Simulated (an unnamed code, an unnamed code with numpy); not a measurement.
# BAs under biaxial strain, [111] free, part 2 of 2

How do the gap, the valleys and the masses of BAs change in a film strained to its substrate, grown along [111]? The cell was relaxed beforehand at this level; its volume lies 0.3 % over that of the starting entry.

unnamed code; DFT r2SCAN, spin-orbit coupling, plane waves, PAW; PAW set soft_1.

So far, gap (eV): step 4 (band edges, strain +0 %) 1.31; step 8 (strain 0.005) 1.30; step 10 (strain -0.01) 1.25; step 12 (strain 0.01) 1.29; step 14 (strain -0.015) 1.21.

### Step 15. Cell, strain +1.5 %

The input, input.yaml:

```yaml
crystal:
  lattice:
    - [-0.0286877586, 2.3983943249, 2.3983943249]
    - [2.3983943249, -0.0286877586, 2.3983943249]
    - [2.3983943249, 2.3983943249, -0.0286877586]
  atoms:
    - { symbol: B, position: [0.0, 0.0, 0.0] }
    - { symbol: As, position: [0.75, 0.75, 0.75] }
kpoints:
  mp_grid: { grid: [8, 8, 8] }
hamiltonian:
  xc: r2scan
  pseudopotentials: { kind: paw_fr, paw: { folder: soft_1 } }
scf:
  occupations: { method: gaussian, width: 0.02 }
output:
  forces: true
  stress: true
  eigenvalues: true
magnetization:
  noncollinear: true
  spin_orbit: true
relax:
  adjacent_minimum: "off"
  f_tol: 0.001
  max_steps: 60
```

On the command line:

```console
dft run input.yaml --threads 4 --pin off --max-ram 9216MiB --backend cpu --events-out ev --progress --plain --runs-dir out
```

Wall time 67 s (4 threads of Intel Xeon at 2.50GHz (Skylake/Cascade Lake), shared host); peak memory 0.61 GiB.

With a free strain of -0.30 %, built into this cell, the stress on the free axis is gone.

### Step 16. Band edges, strain +1.5 %

The input, input.yaml:

```yaml
crystal:
  lattice:
    - [-0.0286877586, 2.3983943249, 2.3983943249]
    - [2.3983943249, -0.0286877586, 2.3983943249]
    - [2.3983943249, 2.3983943249, -0.0286877586]
  atoms:
    - { symbol: B, position: [0.0004520907, 0.0004520907, 0.0004520907] }
    - { symbol: As, position: [0.7495479093, 0.7495479093, 0.7495479093] }
kpoints:
  mp_grid: { grid: [8, 8, 8] }
hamiltonian:
  xc: r2scan
  pseudopotentials: { kind: paw_fr, paw: { folder: soft_1 } }
scf:
  occupations: { method: gaussian, width: 0.01 }
  n_extra_bands: 16
output:
  eigenvalues: true
  eigenstates:
    kpoints:
      - [0.000819018, 0.399616683, 0.399616683]
      - [0.000782491, 0.402670414, 0.402670414]
      - [0.003872748, 0.399580157, 0.402670414]
      - [0.003872748, 0.402670414, 0.399580157]
      - [0.002952503, 0.401750169, 0.40393531]
      - [-0.001366124, 0.401801825, 0.399616683]
      - [0.002952503, 0.40393531, 0.401750169]
      - [-0.001366124, 0.399616683, 0.401801825]
      [... 98 more points cut here ...]
magnetization:
  noncollinear: true
  spin_orbit: true
checkpoint:
  read: start.run
  write: ck
  compress: false
  write_wavefunctions: false
  write_every: 100000
```

It took 30 s on 4 threads; peak memory 0.6 GiB.

Principal masses from central differences at 0.008 and 0.03 1/Å; none where several bands meet, where no mass tensor could be fitted or where the gap at the point is too small for a parabola. Band extrema:

| band | point | k1 | k2 | k3 | valleys in the zone | degeneracy | E - E_VBM (eV) | direct gap there (eV) | m1 (m_e) | m2 (m_e) | m3 (m_e) | DOS mass of one valley (m_e) | conductivity mass (m_e) | non-parabolicity (1/eV) |
| --- | --- | --- | --- | --- | --- | --- | --- | --- | --- | --- | --- | --- | --- | --- |
| conduction | Γ-X | 8.00e-4 | 0.3996 | 0.3996 | 6 | 2 | 1.271 | 5.225 | 0.185 | 0.247 | 1.12 | 0.371 | 0.29 | - |
| valence | Γ | 0 | 0 | 0 | 1 | 2 | 0 | 3.108 | 0.124 | 0.358 | 0.358 | 0.252 | 0.22 | - |

The gap is 1.271 eV, -35 meV against the first member of the series.

### Step 17. Cell, strain -2 %

input.yaml, the sections that differ from step 16:

```yaml
crystal:
  lattice:
    - [0.0387355065, 2.3821251043, 2.3821251043]
    - [2.3821251043, 0.0387355065, 2.3821251043]
    - [2.3821251043, 2.3821251043, 0.0387355065]
  atoms:
    - { symbol: B, position: [0.0, 0.0, 0.0] }
    - { symbol: As, position: [0.75, 0.75, 0.75] }
scf:
  occupations: { method: gaussian, width: 0.02 }
output:
  forces: true
  stress: true
  eigenvalues: true
relax:
  adjacent_minimum: "off"
  f_tol: 0.001
  max_steps: 60
# kpoints, hamiltonian, magnetization: as in step 16
# checkpoint: removed
```

The job ended after 72 s (4 threads; peak memory 0.6 GiB; 3.4 min of CPU time).

With a free strain of +0.43 %, built into this cell, the stress on the free axis is gone.

### Step 18. Band edges, strain -2 %

The input, input.yaml:

```yaml
crystal:
  lattice:
    - [0.0387355065, 2.3821251043, 2.3821251043]
    - [2.3821251043, 0.0387355065, 2.3821251043]
    - [2.3821251043, 2.3821251043, 0.0387355065]
  atoms:
    - { symbol: B, position: [-0.0007124481, -0.0007124481, -0.0007124481] }
    - { symbol: As, position: [0.7507124481, 0.7507124481, 0.7507124481] }
kpoints:
  mp_grid: { grid: [8, 8, 8] }
hamiltonian:
  xc: r2scan
  pseudopotentials: { kind: paw_fr, paw: { folder: soft_1 } }
scf:
  occupations: { method: gaussian, width: 0.01 }
  n_extra_bands: 16
output:
  eigenvalues: true
  eigenstates:
    kpoints:
      - [-0.001942059, 0.404386744, 0.404386744]
      - [-0.001892739, 0.407419759, 0.407419759]
      - [0.001090957, 0.404436063, 0.407419759]
      - [0.001090957, 0.407419759, 0.404436063]
      - [0.000237482, 0.406566284, 0.408676076]
      - [-0.004051851, 0.406496535, 0.404386744]
      - [0.000237482, 0.408676076, 0.406566284]
      - [-0.004051851, 0.404386744, 0.406496535]
      [... 98 more points cut here ...]
magnetization:
  noncollinear: true
  spin_orbit: true
checkpoint:
  read: start.run
  write: ck
  compress: false
  write_wavefunctions: false
  write_every: 100000
```

Elapsed: 29 s, on 4 threads; peak memory 0.59 GiB; 98 s of CPU time.

Principal masses from central differences at 0.008 and 0.03 1/Å; none where several bands meet, where no mass tensor could be fitted or where the gap at the point is too small for a parabola. Band extrema:

| band | point | k1 | k2 | k3 | valleys in the zone | degeneracy | E - E_VBM (eV) | direct gap there (eV) | m1 (m_e) | m2 (m_e) | m3 (m_e) | DOS mass of one valley (m_e) | conductivity mass (m_e) | non-parabolicity (1/eV) |
| --- | --- | --- | --- | --- | --- | --- | --- | --- | --- | --- | --- | --- | --- | --- |
| conduction | Γ-X | -0.0019 | 0.4044 | 0.4044 | 6 | 2 | 1.168 | 5.4 | 0.172 | 0.268 | 1.21 | 0.382 | 0.289 | - |
| valence | Γ | 0 | 0 | 0 | 1 | 2 | 0 | 2.992 | 0.171 | 0.171 | 0.545 | 0.252 | 0.222 | - |

The gap is 1.168 eV, -139 meV against the first member of the series.

### Step 19. Cell, strain +2 %

input.yaml, the sections that differ from step 18:

```yaml
crystal:
  lattice:
    - [-0.0381990155, 2.4008391373, 2.4008391373]
    - [2.4008391373, -0.0381990155, 2.4008391373]
    - [2.4008391373, 2.4008391373, -0.0381990155]
  atoms:
    - { symbol: B, position: [0.0, 0.0, 0.0] }
    - { symbol: As, position: [0.75, 0.75, 0.75] }
scf:
  occupations: { method: gaussian, width: 0.02 }
output:
  forces: true
  stress: true
  eigenvalues: true
relax:
  adjacent_minimum: "off"
  f_tol: 0.001
  max_steps: 60
# kpoints, hamiltonian, magnetization: as in step 18
# checkpoint: removed
```

Run time: 55 s. Hardware: 4 threads; peak memory 0.61 GiB.

With a free strain of -0.40 %, built into this cell, the stress on the free axis is gone.

### Step 20. Band edges, strain +2 %

The input, input.yaml:

```yaml
crystal:
  lattice:
    - [-0.0381990155, 2.4008391373, 2.4008391373]
    - [2.4008391373, -0.0381990155, 2.4008391373]
    - [2.4008391373, 2.4008391373, -0.0381990155]
  atoms:
    - { symbol: B, position: [0.0005880898, 0.0005880898, 0.0005880898] }
    - { symbol: As, position: [0.7494119102, 0.7494119102, 0.7494119102] }
kpoints:
  mp_grid: { grid: [8, 8, 8] }
hamiltonian:
  xc: r2scan
  pseudopotentials: { kind: paw_fr, paw: { folder: soft_1 } }
scf:
  occupations: { method: gaussian, width: 0.01 }
  n_extra_bands: 16
output:
  eigenvalues: true
  eigenstates:
    kpoints:
      - [0.001109529, 0.401415259, 0.401415259]
      - [0.001060892, 0.404472102, 0.404472102]
      - [0.004166372, 0.401366623, 0.404472102]
      - [0.004166372, 0.404472102, 0.401366623]
      - [0.003236652, 0.403542383, 0.405738288]
      - [-0.001086377, 0.403611165, 0.401415259]
      - [0.003236652, 0.405738288, 0.403542383]
      - [-0.001086377, 0.401415259, 0.403611165]
      [... 98 more points cut here ...]
magnetization:
  noncollinear: true
  spin_orbit: true
checkpoint:
  read: start.run
  write: ck
  compress: false
  write_wavefunctions: false
  write_every: 100000
```

Run time: 27 s. Hardware: 4 threads; peak memory 0.6 GiB; 97 s of CPU time.

Principal masses from central differences at 0.008 and 0.03 1/Å; none where several bands meet, where no mass tensor could be fitted or where the gap at the point is too small for a parabola. Band extrema:

| band | point | k1 | k2 | k3 | valleys in the zone | degeneracy | E - E_VBM (eV) | direct gap there (eV) | m1 (m_e) | m2 (m_e) | m3 (m_e) | DOS mass of one valley (m_e) | conductivity mass (m_e) | non-parabolicity (1/eV) |
| --- | --- | --- | --- | --- | --- | --- | --- | --- | --- | --- | --- | --- | --- | --- |
| conduction | Γ-X | 0.0011 | 0.4014 | 0.4014 | 6 | 2 | 1.256 | 5.171 | 0.179 | 0.263 | 1.17 | 0.38 | 0.293 | - |
| valence | Γ | 0 | 0 | 0 | 1 | 2 | 0 | 3.058 | 0.125 | 0.361 | 0.361 | 0.254 | 0.222 | - |

The gap is 1.256 eV, -50 meV against the first member of the series.

### Step 21. The series

This step: DFT r2SCAN, spin-orbit coupling, plane waves, PAW; PAW set soft_1 (unnamed code with numpy post-processing).

In-plane strain imposed, axis 111 free. Series, by row:

| imposed strain | strain of the first free axis | strain of the second free axis | pressure (GPa) | volume (Å³/atom) | gap (eV) | VBM | CBM | electron conductivity mass (m_e) | hole conductivity mass (m_e) | next valence level below the top (eV) |
| --- | --- | --- | --- | --- | --- | --- | --- | --- | --- | --- |
| -0.02 | 0.0043 | - | 5.55 | 13.19 | 1.168 | Γ | Γ-X (0,0.4,0.4) | 0.289 | 0.222 | 0.0938 |
| -0.015 | 0.00319 | - | 4.07 | 13.31 | 1.21 | Γ | Γ-X (0,0.4,0.4) | 0.287 | 0.221 | 0.0785 |
| -0.01 | 0.00211 | - | 2.65 | 13.43 | 1.248 | Γ | Γ-X (0,0.4,0.4) | 0.285 | 0.22 | 0.0572 |
| -0.005 | 0.00106 | - | 1.3 | 13.55 | 1.279 | Γ | Γ-X (0,0.4,0.4) | 0.285 | - | 0.0304 |
| 0 | 0 | - | 0 | 13.67 | 1.306 | Γ | Γ-X (0,0.4,0.4) | 0.285 | 0.29 | - |
| 0.005 | -0.00106 | - | -1.23 | 13.79 | 1.297 | Γ | Γ-X (0,0.4,0.4) | 0.286 | - | 0.0316 |
| 0.01 | -0.00201 | - | -2.42 | 13.92 | 1.285 | Γ | Γ-X (0,0.4,0.4) | 0.288 | 0.219 | 0.0617 |
| 0.015 | -0.003 | - | -3.54 | 14.04 | 1.271 | Γ | Γ-X (0,0.4,0.4) | 0.29 | 0.22 | 0.0898 |
| 0.02 | -0.00396 | - | -4.61 | 14.17 | 1.256 | Γ | Γ-X (0,0.4,0.4) | 0.293 | 0.222 | 0.1149 |

### Step 22. Results

```
strain -2 %   : gap 1.168 eV, electron conductivity mass 0.289 mₑ
strain -1.5 % : gap 1.210 eV, electron conductivity mass 0.287 mₑ
strain -1 %   : gap 1.248 eV, electron conductivity mass 0.285 mₑ
strain -0.5 % : gap 1.279 eV, electron conductivity mass 0.285 mₑ
strain +0 %   : gap 1.306 eV, electron conductivity mass 0.285 mₑ
strain +0.5 % : gap 1.297 eV, electron conductivity mass 0.286 mₑ
strain +1 %   : gap 1.285 eV, electron conductivity mass 0.288 mₑ
strain +1.5 % : gap 1.271 eV, electron conductivity mass 0.29 mₑ
strain +2 %   : gap 1.256 eV, electron conductivity mass 0.293 mₑ
```

In words: Under compression the gap changes by -69 meV for each per cent of compression (line through 5 points, worst residual 5 meV). Under tension the gap changes by -25 meV for each per cent of tension (line through 5 points, worst residual 2 meV). At small strain the free axis responds with -0.21 times the imposed strain. The strain splits the valence top: the next level lies 57 meV below it at -1 % and 62 meV below it at +1 %. The structure type is kept, and no dislocations or phase changes relieve the strain. Valleys keep the names that they have in the unstrained crystal. The electron mass in the table averages three directions; which valleys are lowest decides the masses in and across the plane. Masses in the series are curvatures where the edge is a single band and thermal averages where it is degenerate or crowded, so they are not all alike in kind. Semilocal functionals usually give gaps that are too small, and light masses that are too light along with them. The PAW files were made for PBE, whichever functional acts on the valence electrons.

[Launcher and loader lines and one remark on files are left out of these logs.]

[Logs are printed without paths, hosts, clocks, repeated set-up lines and the standing remarks that a program may print on its own settings, such as how far it seeks lower states.]

[Hosts, paths, dates, database ids (printed as entryN), source tags and the programs' standing remarks are cut or masked in the printed files.]
